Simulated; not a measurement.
# Optical response of a layer of PtSe2 (model structure)

A sheet has no bulk dielectric constant, so the results for PtSe2 (model structure) are given per area. The cell was made here by substitution or stacking, whether or not such a phase is known.

Program: an electronic-structure code. Level of theory: DFT, PBE, plane-wave PAW, default files, scalar-relativistic, independent-particle optical response without local fields. Results are calculated unless marked as measured.

## 1. The structure

The cell holds 3 atoms: 1 Pt and 2 Se. Cell: a = 3.695 Å, b = 3.695 Å, c = 28.592 Å, α = 90.0°, β = 90.0°, γ = 120.0°. All Te replaced by Se in a single layer of Te2Pt. Vacuum lies along c. The height across the vacuum is the one that the program set for its solve, not the one typed.

## 2. Relaxation

The structure was built or cut out here, so it is relaxed before any spectrum is computed.

This step: DFT, PBE, plane-wave PAW, default files, scalar-relativistic, relaxation.

input.yaml

```yaml
crystal:
  lattice:
    - [3.69465049, 0.0, 0.0]
    - [-1.84732524, 3.19966118, 0.0]
    - [0.0, 0.0, 18.6005]
  atoms:
    - { symbol: Pt, position: [0.33333333, 0.66666667, 0.5] }
    - { symbol: Se, position: [0.0, 0.0, 0.56440672] }
    - { symbol: Se, position: [0.66666667, 0.33333333, 0.43559328] }
  periodic: [true, true, false]
kpoints:
  mp_grid: { grid: [8, 8, 1] }
scf:
  occupations: { method: fermi_dirac, width: 0.05 }
hamiltonian:
  xc: pbe
  pseudopotentials: { kind: paw }
output:
  forces: true
  stress: true
relax:
  f_tol: 0.02
  max_steps: 50
  cell: {}
```

Launch:

```bash
$ dft run input.yaml --threads 4 --pin off --max-ram 8192MiB --backend cpu --events-out ev --progress --plain --runs-dir out
```

Numbers of over 12 decimals in the logs are rounded to 6 here.

The program printed:

```text
Warning: crystal.periodic: the lattice vector that does not repeat stood 0.000° off the slab's normal, 18.601 Å along it as the deck builds it. The run solves the slab on a vector along the normal, 28.592 Å long, with every atom where it was (on the deck's vector they left 16.20 Å outside them, and the widest stretch free of ions among them is 1.20 Å). A fractional position that the run reports is one of the run's ce [...]
crystal.periodic: the lattice vector that does not repeat stood 0.000° off the slab's normal, 18.601 Å along it as the deck builds it. The run solves the slab on a vector along the normal, 28.592 Å long, with every atom where it was (on the deck's vector they left 16.20 Å outside them, and the widest stretch free of ions among them is 1.20 Å). A fractional position that the run reports is one of the run's cell, which [...]
Engine: dft, x86_64-unknown-linux-gnu
Pseudopotentials: kind: paw
Pseudopotential: Pt, paw, valence charge 18, recommended cutoff 420 eV (normal), Pt.paw
Pseudopotential: Se, paw, valence charge 16, recommended cutoff 420 eV (normal), Se.paw
Functional definition: PBE
  parameter kappa = 0.804
  parameter beta = 0.066725
  exchange = pbe_x(kappa = kappa, mu = beta*pi^2/3)
  correlation = pbe_c(beta = beta)
Crystal: 3 atoms, lattice volume = 338.004 Å³
Basis set: ecut = 420 eV, 6611 PW (Γ), exchange–correlation on 50×50×384 points (8 copies of the dense FFT grid, shifted against one another)
Bands: 30, of which v1, the nominal top of the filled ones, is band 25 counted from 1 (24 counted from 0)
Symmetry: 12 space group operations
Space group: P-3m1 (ITA 164), of the structure as read, at distance tolerance 7.0e-5 Å
k-points: 10 of 64
Non-local potential: Pt, projectors of the file, l = 0: 3, l = 1: 2, l = 2: 2, l = 3: 1
Non-local potential: Se, projectors of the file, l = 0: 2, l = 1: 2, l = 2: 3, l = 3: 1
PAW form: soft (Blöchl's): semilocal exchange-correlation on the pseudo side does not see the compensation charge
PAW one-centre angular grid: Pt, 590 points (default); XC on 64 Gauss nodes
PAW one-centre angular grid: Se, 590 points (default); XC on 64 Gauss nodes
Initial density: superposition of atomic densities (neutral atoms: chi_scale 0, normalization atom), corrected by the library's trained network
Initial wavefunctions: pseudopotential atomic-orbital guess
Functional: x = pbe(κ = 0.804, μ = 0.219515), c = pbe(β = 0.066725)
SCF iter   1: F=—  HF=-23462.107992 eV  |F-HF|=—  |Δ(HF+E_count)|=         —  Δρ=1.46e-3  dr2=6.50e-3  ethr=1.77e-3  ⟨swp⟩=13.0  Hψ=1893  notcnv=0
preconditioner: auto → Resta (q_TF=auto, 1.984 Å⁻¹)  ε∞=1.9  [insulator: Δε(μ)=1.400 eV  Ē_g=9.879 eV  σ=0.050 eV  W_gap=1.00  n_scr=36 (ndim 8)  ℏωp=9.5 eV  f_vac=0.790  D(μ)=0.00/eV (n_scr^D=0)  ε∞_Penn≈1.9  vacuum switching on, ρ_ref=7.1e-3 e/Å³]
SCF iter   2: F=—  HF=-23462.099583 eV  |F-HF|=—  |Δ(HF+E_count)|=   8.41e-3  Δρ=7.35e-4  dr2=2.59e-3  ethr=1.30e-5  ⟨swp⟩=4.0  Hψ=899  notcnv=0  defer=4
SCF iter   3: F=—  HF=-23462.099441 eV  |F-HF|=—  |Δ(HF+E_count)|=   1.43e-4  Δρ=4.67e-4  dr2=8.87e-4  ethr=5.18e-6  ⟨swp⟩=3.0  Hψ=490  notcnv=0  defer=4
SCF iter   4: F=—  HF=-23462.099387 eV  |F-HF|=—  |Δ(HF+E_count)|=   5.43e-5  Δρ=8.74e-5  dr2=1.62e-5  ethr=1.77e-6  ⟨swp⟩=3.0  Hψ=507  notcnv=0  defer=4
SCF iter   5: F=—  HF=-23462.099558 eV  |F-HF|=—  |Δ(HF+E_count)|=   1.72e-4  Δρ=2.27e-5  dr2=1.11e-6  ethr=3.23e-8  ⟨swp⟩=4.0  Hψ=779  notcnv=0  defer=4
SCF iter   6: F=-23462.099560 eV  HF=-23462.099560 eV  |F-HF|=1.39e-7  |Δ(HF+E_count)|=   1.70e-6  Δρ=6.27e-6  dr2=7.96e-8  ethr=2.00e-10  ⟨swp⟩=6.3  Hψ=1636  notcnv=0
SCF 1 converged in 6 iterations: F = -23462.099560 eV  dr2 = 7.96e-8
  greatest PAW one-centre occupation: 1.000 electrons in one spin orbital (limit 2), on the Pt atom at site 0 (counted from 0), in its partial waves of l = 0
relax step   1: F+E_penalty+E_count = -23462.09956023 eV  Δ(F+E_penalty+E_count) = +0.000e0 eV  max|allowed force component| = 1.826e0 eV/Å  Δτ_max = 0.0000 Å  P = +6.949 N/m  Ω = 338.004 Å³  fix = [c, alpha, beta]  reactions: c +0.000 N/m  (6 SCF iters, dr2 threshold 1.00e-7 eV, accepted)
Crystal: 3 atoms, lattice volume = 343.359 Å³
Basis set: ecut = 420 eV, 6767 PW (Γ), exchange–correlation on 50×50×384 points (8 copies of the dense FFT grid, shifted against one another)
Initial density: handed on by an earlier stage of this run
Initial wavefunctions: those handed on with the density
iter 1 solved again at ethr=1.51e-4 eV; its pass at ethr=3.10e-3 eV (dr2=7.55e-2 eV) is discarded
SCF iter   1: F=—  HF=-23462.310285 eV  |F-HF|=—  |Δ(HF+E_count)|=         —  Δρ=5.66e-3  dr2=7.70e-2  ethr=1.51e-4  ⟨swp⟩=2.2  Hψ=2038  notcnv=0
preconditioner: auto → Resta (q_TF=auto, 1.979 Å⁻¹)  ε∞=2.1  [insulator: Δε(μ)=1.197 eV  Ē_g=9.100 eV  σ=0.050 eV  W_gap=1.00  n_scr=36 (ndim 8)  ℏωp=9.4 eV  f_vac=0.776  D(μ)=0.00/eV (n_scr^D=0)  ε∞_Penn≈2.1  vacuum switching on, ρ_ref=6.0e-3 e/Å³]
SCF iter   2: F=—  HF=-23462.302833 eV  |F-HF|=—  |Δ(HF+E_count)|=   7.45e-3  Δρ=3.38e-3  dr2=3.64e-2  ethr=1.51e-4  ⟨swp⟩=3.4  Hψ=610  notcnv=0
SCF iter   3: F=—  HF=-23462.301220 eV  |F-HF|=—  |Δ(HF+E_count)|=   1.61e-3  Δρ=1.98e-3  dr2=1.62e-2  ethr=7.29e-5  ⟨swp⟩=2.8  Hψ=506  notcnv=0  defer=2
SCF iter   4: F=—  HF=-23462.299537 eV  |F-HF|=—  |Δ(HF+E_count)|=   1.68e-3  Δρ=3.84e-4  dr2=4.08e-4  ethr=3.24e-5  ⟨swp⟩=2.8  Hψ=506  notcnv=0  defer=2
SCF iter   5: F=—  HF=-23462.299579 eV  |F-HF|=—  |Δ(HF+E_count)|=   4.20e-5  Δρ=9.83e-5  dr2=3.42e-5  ethr=8.17e-7  ⟨swp⟩=3.3  Hψ=556  notcnv=0  defer=2
SCF iter   6: F=—  HF=-23462.299693 eV  |F-HF|=—  |Δ(HF+E_count)|=   1.14e-4  Δρ=2.00e-5  dr2=2.03e-6  ethr=6.85e-8  ⟨swp⟩=3.1  Hψ=496  notcnv=0  defer=2
SCF iter   7: F=-23462.299694 eV  HF=-23462.299694 eV  |F-HF|=1.15e-7  |Δ(HF+E_count)|=   9.07e-7  Δρ=6.71e-6  dr2=1.59e-7  ethr=6.00e-10  ⟨swp⟩=7.5  Hψ=1400  notcnv=0
SCF 2 converged in 7 iterations: F = -23462.299694 eV  dr2 = 1.59e-7
relax step   2: F+E_penalty+E_count = -23462.29969391 eV  Δ(F+E_penalty+E_count) = -2.001e-1 eV  max|allowed force component| = 7.758e-1 eV/Å  Δτ_max = 0.1965 Å  P = -1.485 N/m  Ω = 343.359 Å³  energy of the carried Pulay correction = -2.093e-4 eV  fix = [c, alpha, beta]  reactions: c -0.000 N/m  (7 SCF iters, dr2 threshold 3.00e-7 eV, accepted)
Crystal: 3 atoms, lattice volume = 347.671 Å³
Basis set: ecut = 420 eV, 6815 PW (Γ), exchange–correlation on 50×50×384 points (8 copies of the dense FFT grid, shifted against one another)
iter 1 solved again at ethr=1.87e-5 eV; its pass at ethr=3.10e-3 eV (dr2=9.34e-3 eV) is discarded
SCF iter   1: F=—  HF=-23462.360440 eV  |F-HF|=—  |Δ(HF+E_count)|=         —  Δρ=2.21e-3  dr2=7.99e-3  ethr=1.87e-5  ⟨swp⟩=3.0  Hψ=1894  notcnv=0
preconditioner: auto → Resta (q_TF=auto, 1.975 Å⁻¹)  ε∞=2.0  [insulator: Δε(μ)=1.383 eV  Ē_g=9.247 eV  σ=0.050 eV  W_gap=1.00  n_scr=34 (ndim 8)  ℏωp=9.3 eV  f_vac=0.783  D(μ)=0.00/eV (n_scr^D=0)  ε∞_Penn≈2.0  vacuum switching on, ρ_ref=6.2e-3 e/Å³]
SCF iter   2: F=—  HF=-23462.359239 eV  |F-HF|=—  |Δ(HF+E_count)|=   1.20e-3  Δρ=1.07e-3  dr2=1.60e-3  ethr=1.60e-5  ⟨swp⟩=2.3  Hψ=457  notcnv=0
SCF iter   3: F=—  HF=-23462.359282 eV  |F-HF|=—  |Δ(HF+E_count)|=   4.31e-5  Δρ=2.75e-4  dr2=5.12e-4  ethr=3.21e-6  ⟨swp⟩=3.2  Hψ=516  notcnv=0
SCF iter   4: F=—  HF=-23462.359221 eV  |F-HF|=—  |Δ(HF+E_count)|=   6.10e-5  Δρ=1.76e-4  dr2=1.73e-4  ethr=1.02e-6  ⟨swp⟩=3.6  Hψ=602  notcnv=0
SCF iter   5: F=—  HF=-23462.359354 eV  |F-HF|=—  |Δ(HF+E_count)|=   1.33e-4  Δρ=3.61e-5  dr2=4.51e-6  ethr=3.45e-7  ⟨swp⟩=2.6  Hψ=427  notcnv=0
SCF iter   6: F=—  HF=-23462.359355 eV  |F-HF|=—  |Δ(HF+E_count)|=   3.91e-7  Δρ=1.23e-5  dr2=8.88e-7  ethr=9.02e-9  ⟨swp⟩=3.2  Hψ=535  notcnv=0
SCF iter   7: F=-23462.359355 eV  HF=-23462.359355 eV  |F-HF|=7.34e-8  |Δ(HF+E_count)|=   1.32e-7  Δρ=3.47e-6  dr2=8.98e-8  ethr=6.00e-10  ⟨swp⟩=7.0  Hψ=1379  notcnv=0
SCF 3 converged in 7 iterations: F = -23462.359355 eV  dr2 = 8.98e-8
relax step   3: F+E_penalty+E_count = -23462.35935489 eV  Δ(F+E_penalty+E_count) = -5.966e-2 eV  max|allowed force component| = 9.675e-2 eV/Å  Δτ_max = 0.0771 Å  P = -0.245 N/m  Ω = 347.671 Å³  energy of the carried Pulay correction = -3.754e-4 eV  fix = [c, alpha, beta]  reactions: c -0.000 N/m  (7 SCF iters, dr2 threshold 3.00e-7 eV, accepted)
[...]
relax step   4: F+E_penalty+E_count = -23462.36018396 eV  Δ(F+E_penalty+E_count) = -8.291e-4 eV  max|allowed force component| = 4.371e-3 eV/Å  Δτ_max = 0.0097 Å  P = -0.002 N/m  Ω = 347.908 Å³  energy of the carried Pulay correction = -3.845e-4 eV  fix = [c, alpha, beta]  reactions: c -0.000 N/m  (5 SCF iters, dr2 threshold 3.00e-7 eV, accepted)
Basis set: ecut = 420 eV, 6815 PW (Γ), exchange–correlation on 54×54×384 points (8 copies of the dense FFT grid, shifted against one another)
Initial wavefunctions: pseudopotential atomic-orbital guess (no wavefunctions were taken with the density)
iter 1 solved again at ethr=6.17e-7 eV; its pass at ethr=3.10e-3 eV (dr2=3.09e-4 eV) is discarded
SCF iter   1: F=—  HF=-23462.349634 eV  |F-HF|=—  |Δ(HF+E_count)|=         —  Δρ=2.45e-4  dr2=6.56e-6  ethr=6.17e-7  ⟨swp⟩=6.0  Hψ=2953  notcnv=0
preconditioner: auto → Resta (q_TF=auto, 1.975 Å⁻¹)  ε∞=2.0  [insulator: Δε(μ)=1.406 eV  Ē_g=9.251 eV  σ=0.050 eV  W_gap=1.00  n_scr=34 (ndim 8)  ℏωp=9.3 eV  f_vac=0.783  D(μ)=0.00/eV (n_scr^D=0)  ε∞_Penn≈2.0  vacuum switching on, ρ_ref=6.2e-3 e/Å³]
SCF iter   2: F=—  HF=-23462.356438 eV  |F-HF|=—  |Δ(HF+E_count)|=   6.80e-3  Δρ=1.23e-4  dr2=1.30e-6  ethr=1.31e-8  ⟨swp⟩=4.2  Hψ=750  notcnv=0
SCF iter   3: F=—  HF=-23462.359982 eV  |F-HF|=—  |Δ(HF+E_count)|=   3.54e-3  Δρ=3.34e-5  dr2=4.50e-7  ethr=2.60e-9  ⟨swp⟩=4.2  Hψ=646  notcnv=0
SCF iter   4: F=—  HF=-23462.360451 eV  |F-HF|=—  |Δ(HF+E_count)|=   4.69e-4  Δρ=1.26e-5  dr2=6.12e-7  ethr=9.01e-10  ⟨swp⟩=3.6  Hψ=696  notcnv=0
SCF iter   5: F=—  HF=-23462.360511 eV  |F-HF|=—  |Δ(HF+E_count)|=   6.04e-5  Δρ=2.16e-6  dr2=1.27e-8  ethr=9.01e-10  ⟨swp⟩=3.2  Hψ=500  notcnv=0
SCF iter   6: F=—  HF=-23462.360518 eV  |F-HF|=—  |Δ(HF+E_count)|=   6.27e-6  Δρ=5.68e-7  dr2=1.02e-9  ethr=2.55e-11  ⟨swp⟩=3.7  Hψ=551  notcnv=0
SCF iter   7: F=—  HF=-23462.360518 eV  |F-HF|=—  |Δ(HF+E_count)|=   5.79e-7  Δρ=1.35e-7  dr2=1.34e-10  ethr=2.05e-12  ⟨swp⟩=3.4  Hψ=541  notcnv=0
SCF iter   8: F=-23462.360518 eV  HF=-23462.360518 eV  |F-HF|=2.41e-9  |Δ(HF+E_count)|=   2.37e-8  Δρ=4.07e-8  dr2=9.58e-12  ethr=1.00e-12  ⟨swp⟩=8.2  Hψ=1907  notcnv=0
SCF 5 converged in 8 iterations: F = -23462.360518 eV  dr2 = 9.58e-12
relax step   5: F+E_penalty+E_count = -23462.36051818 eV  Δ(F+E_penalty+E_count) = -3.342e-4 eV  max|allowed force component| = 4.211e-3 eV/Å  Δτ_max = 0.0000 Å  P = -0.005 N/m  Ω = 347.908 Å³  fix = [c, alpha, beta]  reactions: c -0.000 N/m  stress off target by 5.10e-3 N/m on what of the cell is left free  SCF on the basis re-selected at this cell (its energy is not comparable with the rows above)  (8 SCF iters)
basis re-selected at this cell: Δ(F+E_penalty+E_count) = -3.342e-4 eV, ΔP = -0.003 N/m vs the last step (what re-selecting the basis moved, of the pressure what is left beyond the Pulay correction that the steps carried, after the strain that the cell walked since its last selection, with what the two solves' SCF thresholds leave and, on support functions, any second-order correction that the steps lacked; it is no measure of the basis error at this ecutwfc). The dense FFT grid was sized anew with the basis: this SCF ran on 27×27×192 points, the steps before it on 25×25×192, so part of this shift can come from that change (see relax.cell in the input reference). [rest of the remark cut]
SCF converged after 8 iterations
Free energy (F): -23462.360518 eV
Harris-Foulkes:  -23462.360518 eV  (|F-HF|=2.41e-9)
Internal energy: -23462.360518 eV  (E = F + TS)
E sigma→0 (E₀):  -23462.360518 eV
Entropy (-TS):   -0.000000 eV (-0.000 meV/atom)
Fermi energy:    -5.012548 eV
--- Per-component energies (eV) ---
  E_band       = -1846.502934
  E_kinetic    = 872.319401
  E_local      = -115048.858389  (includes V_loc(G=0)·N_el)
  E_nonlocal   = -990.865870
  E_hartree    = 56836.017676
  E_xc         = -469.370654
  E_vxc        = -498.061318  (∫ρ·V_xc dr)
  E_paw        = -13277.743665  (= ΣΔE_a)
  E_vpaw       = 146.928766  (= ΣTr[D̂ρ^β])
  E_aug_tail   = -0.001001  (compensation charges beyond the density's cutoff)
  E_ewald      = 48616.141985
  E_smearing   = -0.000000  (= −TS)
  E_closure    = 0.000000  (closes the sum)
  Σ components = -23462.360518   (vs F -23462.360518, Δ=0.00e0)
--- Forces (eV/Å), atoms counted from 1 ---
  atom   1  Pt    -0.00000000    -0.00000000     0.00000000
  atom   2  Se    -0.00000000    -0.00000000     0.00421126
  atom   3  Se     0.00000000     0.00000000    -0.00421126
  max |Σ_I F_I| component: 6.94e-18 eV/Å
--- 2D stress c σ (N/m, compression-positive) ---
       -0.005102      -0.000000      -0.000000
       -0.000000      -0.005102       0.000000
       -0.000000       0.000000      -0.000000
  P = ½ c Tr σ = -0.0051 N/m
--- Relaxed structure (4 steps of the walk, 4 accepted, 1 SCFs on fresh bases) ---
  F+E_penalty+E_count = -23462.36051818 eV   max|allowed force component| = 4.211e-3 eV/Å   (the final SCF, on the basis selected at the relaxed cell)
  cell:  # Å, volume = 347.9076 Å³
    - [3.748387, -2.9287377069968967e-9, 0]
    - [-1.874194, 3.246199, 0]
    - [0, 0, 28.59198878144]
  atoms:
    - { symbol: Pt, position: [0.333333, 0.666667, 0.325275] }
    - { symbol: Se, position: [1.268474513195794e-18, -4.642938958827583e-19, 0.371010] }
    - { symbol: Se, position: [0.666667, 0.333333, 0.279539] }
```

The job ended after 6.1 s (4 threads of Intel Xeon Platinum 8559C (Emerald Rapids), shared host; peak memory 0.75 GiB; 19 s of CPU time).

With the open boundary the program solves in a cell lengthened to 28.6 Å along the normal; volumes below are of that cell.

Step by step:

```tsv
step	energy less that of the first step (eV)	largest force component (eV/Å)	volume (Å³)
1	0.0000	1.8257	338.00
2	-0.2001	0.7758	343.36
3	-0.2598	0.0968	347.67
4	-0.2606	0.0044	347.91
5*	-0.2610	0.0042	347.91
```

Relaxation steps marked * repeat the geometry before them on a plane-wave basis chosen anew for their cell, so energy and pressure can jump there.

Forces are held to the 12 operations that the run works with; a distortion that breaks them can't arise in this run.

```tsv
cell as run	before	after	change
a (Å)	3.695	3.748	+1.5 %
b (Å)	3.695	3.748	+1.5 %
```

The atoms that moved most (Å, along periodic axes as changes of fractional coordinates times the final cell, across vacuum about the mean position):

```tsv
atom	dx	dy	dz	length
Se2	0.000	0.000	0.110	0.110
Se3	0.000	0.000	-0.110	0.110
```

Final coordinates:

```
Pt Se
1.0
     3.74839    0.00000    0.00000
    -1.87419    3.24620    0.00000
     0.00000    0.00000   28.59199
Pt Se
1 2
Direct
  0.33333 0.66667 0.32527
  0.00000 0.00000 0.37101
  0.66667 0.33333 0.27954
```

The relaxation ends with a largest force component of 0.0042 eV/Å.

(Part 1 of 2 ends here.)

[Logs are printed without paths, hosts, clocks, repeated set-up lines and the standing remarks that a program may print on its own settings, such as how far it seeks lower states.]

[Hosts, paths, dates, database ids (printed as entryN), source tags and the programs' standing remarks are cut or masked in the printed files.]
